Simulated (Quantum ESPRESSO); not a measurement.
# Néel temperature of NiO from computed energies of three spin arrangements

## Problem

Nickel oxide in its rock-salt form is an antiferromagnetic insulator. In layered magnetic sensors it can pin the magnetisation of an adjoining ferromagnet, but only while its own moments are ordered. A designer therefore asks whether the order survives at working temperature, and with what margin.

Total energies were computed for three collinear arrangements of the Ni moments: all parallel, and two antiparallel patterns A and B. The level is density-functional theory with PBEsol and a Hubbard correction of U − J = 6 eV on the Ni d shell. The starting structure came from the Crystallography Open Database.

| quantity | symbol | value | unit | origin |
| --- | --- | --- | --- | --- |
| energy of arrangement A (4 atoms in the cell) less the parallel state, per Ni atom | ΔE_A | −110.8 | meV | computed [1] |
| Ni sphere moment in arrangement A | m_A | 1.66 | μB | computed [1] |
| energy of arrangement B (4 atoms in the cell) less the parallel state, per Ni atom | ΔE_B | 13.16 | meV | computed [1] |
| Ni sphere moment in arrangement B | m_B | 1.73 | μB | computed [1] |
| Ni sphere moment in the parallel state | m_F | 1.72 | μB | computed [1] |
| spin of the Ni ion, half the whole-number moment per ion of the parallel state | S | 1.0 | – | computed [1] |

[1] Computed: Quantum ESPRESSO, PBEsol+U (U − J: Ni 6 eV), smearing 0.1 eV, collinear, self-consistent, no spin-orbit coupling, each supercell and its parallel reference on the same mesh.

Constants: k_B = 8.6173×10⁻⁵ eV/K.

The second table counts, for one Ni atom, the neighbours in each shell and how many of them are reversed.

Ni–Ni shells and the mean number of antiparallel neighbours of one atom (counted from the cells):

| shell | distance (Å) | neighbours z | antiparallel in A | antiparallel in B |
| --- | --- | --- | --- | --- |
| 1 | 2.950 | 12 | 6 | 8 |
| 2 | 4.172 | 6 | 6 | 0 |
| 3 | 5.109 | 24 | 12 | 16 |

1. Extract the exchange couplings of the first two shells. What does the third shell do to them?
2. Find the ordering temperature of classical moments in mean-field theory.
3. Correct it for fluctuations to first order, and then for the quantum nature of the Ni spin.
4. Compare with the measured Néel temperature and judge which input limits the estimate.

## Couplings from energy differences

Take moments of fixed length with directions eᵢ (unit vectors) and energy

E = −Σ Jᵢⱼ eᵢ·eⱼ (i ≠ j)

Each pair is counted twice, and J > 0 favours parallel moments. Fixed length is a fair assumption here: the Ni sphere moment is 1.72 μB in the parallel state, 1.66 μB in A and 1.73 μB in B.

Reversing nₖ of the zₖ neighbours in shell k changes their terms from −Jₖ to +Jₖ, so the energy per Ni atom rises by

ΔE = 2 Σ nₖJₖ

With two shells kept, A and B give two linear equations. Their determinant is

D = 6 × 0 − 6 × 8 = −48

and the solutions are

J₁ = (0 × ΔE_A − 6 ΔE_B)/(2D) = −78.96 meV/(−96) = 0.8225 meV

J₂ = (6 ΔE_B − 8 ΔE_A)/(2D) = (78.96 + 886.4) meV/(−96) = −10.06 meV

The second shell dominates although it is farther away. Its atoms face each other across an oxygen ion in a straight Ni–O–Ni line, the favourable geometry for antiferromagnetic superexchange; first neighbours are joined through a right angle.

In both patterns the third shell has twice as many reversed atoms as the first. A third-shell coupling J₃ is thus absorbed entirely in the fitted J₁, which stands for J₁ + 2J₃, and leaves J₂ untouched. Fourth neighbours are reached by two second-shell steps at right angles. Both steps reverse the moment in A and neither does in B, so these neighbours are parallel in all three states and their coupling is missed.

## Mean-field temperature

A has the lowest energy. All six second neighbours are reversed in a cell with only two Ni atoms, which makes A the stacking of parallel (111) sheets with alternating direction, the order known in NiO. For this pattern

J(Q) = Σ (zₖ − 2nₖ)Jₖ = (12 − 12) × 0.8225 meV + (6 − 12) × (−10.06 meV) = 60.36 meV

The first shell cancels, and so does the third, with 12 of 24 neighbours reversed.

Mean-field theory replaces the neighbours by their average. If the ordered fraction is m, an atom feels the field 2J(Q)m, and a classical vector responds to a weak field h with m = h/(3k_BT). A non-zero m first becomes possible at

k_BT_MF = (2/3) J(Q)

T_MF = 2 × 60.36×10⁻³ eV/(3 × 8.6173×10⁻⁵ eV/K) = 467.0 K

## Fluctuations

Neighbouring moments also fluctuate together, which mean-field theory ignores. To include this, let the fixed length of each vector hold only on average, enforced by a multiplier λ. The energy is then a sum over independent waves q, and equipartition gives each component of a wave the mean square k_BT/[2(λ − J(q))]. Order sets in when λ falls to J(Q). The length condition then reads

k_BT = (2/3) J(Q) / ⟨1/(1 − J(q)/J(Q))⟩

where the brackets average over all q. Expand the fraction: the average of J(q) vanishes, since no atom couples to itself, and the average of J(q)² is Σ zₖJₖ². To this order the mean-field temperature is divided by 1 + 1/z_eff, with

z_eff = J(Q)²/Σ zₖJₖ² = 60.36²/(8.118 + 607.2) = 5.92

This is almost the six of the second shell alone, as it should be when J₂ dominates.

T₁ = 467.0 K/(1 + 1/5.92) = 400 K

## The quantum spin

The parallel state has a whole-number moment of 2 μB per Ni ion, hence S = 1. The collinear energies fix the coupling for spins at full projection S, so e stands for the spin operator divided by S. The mean square of one component is then S(S + 1)/(3S²) instead of the classical 1/3. The response to a weak field, and with it the ordering temperature, grows by (S + 1)/S:

T_q = 400 K × (1 + 1)/1 = 800 K

| step | symbol | value | unit |
| --- | --- | --- | --- |
| determinant | D | −48.00 | – |
| nearest-shell coupling | J_1 | 0.8225 | meV |
| second-shell coupling | J_2 | −10.06 | meV |
| J at the ordering vector of the lowest arrangement | J(Q) | 60.36 | meV |
| classical mean-field temperature | T_MF | 467.0 | K |
| effective coordination | z_eff | 5.92 | – |
| with the first fluctuation term | T_1 | 400 | K |
| with the quantum factor | T_q | 800 | K |

## Comparison with the measured value

| quantity | this estimate | held against | unit | estimate less reference |
| --- | --- | --- | --- | --- |
| Néel temperature, classical mean field | 467.0 | 525 (a) | K | −58.0 (−11.0 %) |
| Néel temperature, with fluctuations | 400 | 525 (a) | K | −125 (−24 %) |
| Néel temperature, with fluctuations and quantum factor | 800 | 525 (a) | K | +275 (+52 %) |

(a) Measured: "Spin Selective Evolution of Zhang-Rice State in Binary Transition Metal Oxide" (2023, arXiv:2310.17833); literature value quoted for NiO; literature value quoted in passing in the introduction; NiO not measured in this work.

The reference is a measured value quoted in passing in the introduction of a paper that did not itself measure NiO. Its conditions are not stated, but the misses are far too large for that to matter.

The classical mean-field value lies nearest, 11 % low, through cancellation: it omits a fluctuation correction that lowers the temperature and a quantum factor that doubles it. The result that belongs to a spin-one magnet is T_q, which is 52 % too high.

Part of this excess comes from stopping the fluctuation series at its first term. With J₂ alone, the Ni lattice splits into four separate simple cubic lattices, for which the full correction is known to leave roughly 0.7 of the mean-field temperature, for classical vectors and for spin one alike. The first term leaves 400/467.0, or about 0.86. The difference accounts for about half of the excess.

The other half may lie in J₂ itself, through the chosen U, or in the missed fourth shell; this is conjecture. A comparison of J₂ with measured spin-wave energies would test the coupling separately from the statistical treatment.

For the designer, all three estimates put the loss of order above room temperature. Their spread is too wide to set a margin; the measured value does, and lies a little over 200 K above room temperature.

## The limiting input

Eliminating the couplings gives

J(Q) = (3 ΔE_B − 4 ΔE_A)/8

The term in ΔE_A supplies about nine tenths of the total. A 10 % change in ΔE_A therefore shifts the temperature by about 9 %, since z_eff hardly moves.

ΔE_A in turn depends on U. Antiparallel moments let an electron hop virtually to the neighbouring Ni ion, with amplitude t and at an energy cost U, and second-order perturbation theory lowers the energy by an amount proportional to t²/U. At fixed t the temperature then scales as 1/U, and raising U from 6 to 7 eV lowers it by about 14 %. This is only a guide for NiO, where the virtual step also draws an electron from oxygen at a cost that does not follow U one to one. If J₂ alone were at fault for the remaining half of the excess, removing it would on this scaling take a U larger by between one and two eV.

Wall times in the study that this comes from, which may hold more runs than are used here (Quantum ESPRESSO's pw.x, SCF, PBEsol+U, spin-polarised, NiO, cutoff 544.2 eV), all on 4 MPI ranks of Arm Neoverse V2, shared host:

| atoms | k-mesh | runs | wall time |
| --- | --- | --- | --- |
| 2 | 12×12×12 | 2 | 7.9 s each |
| 4 | 12×6×12 | 1 | 51 s |
| 4 | 12×12×6 | 1 | 41 s |

[This study's Quantum ESPRESSO runs used version 7.5.]
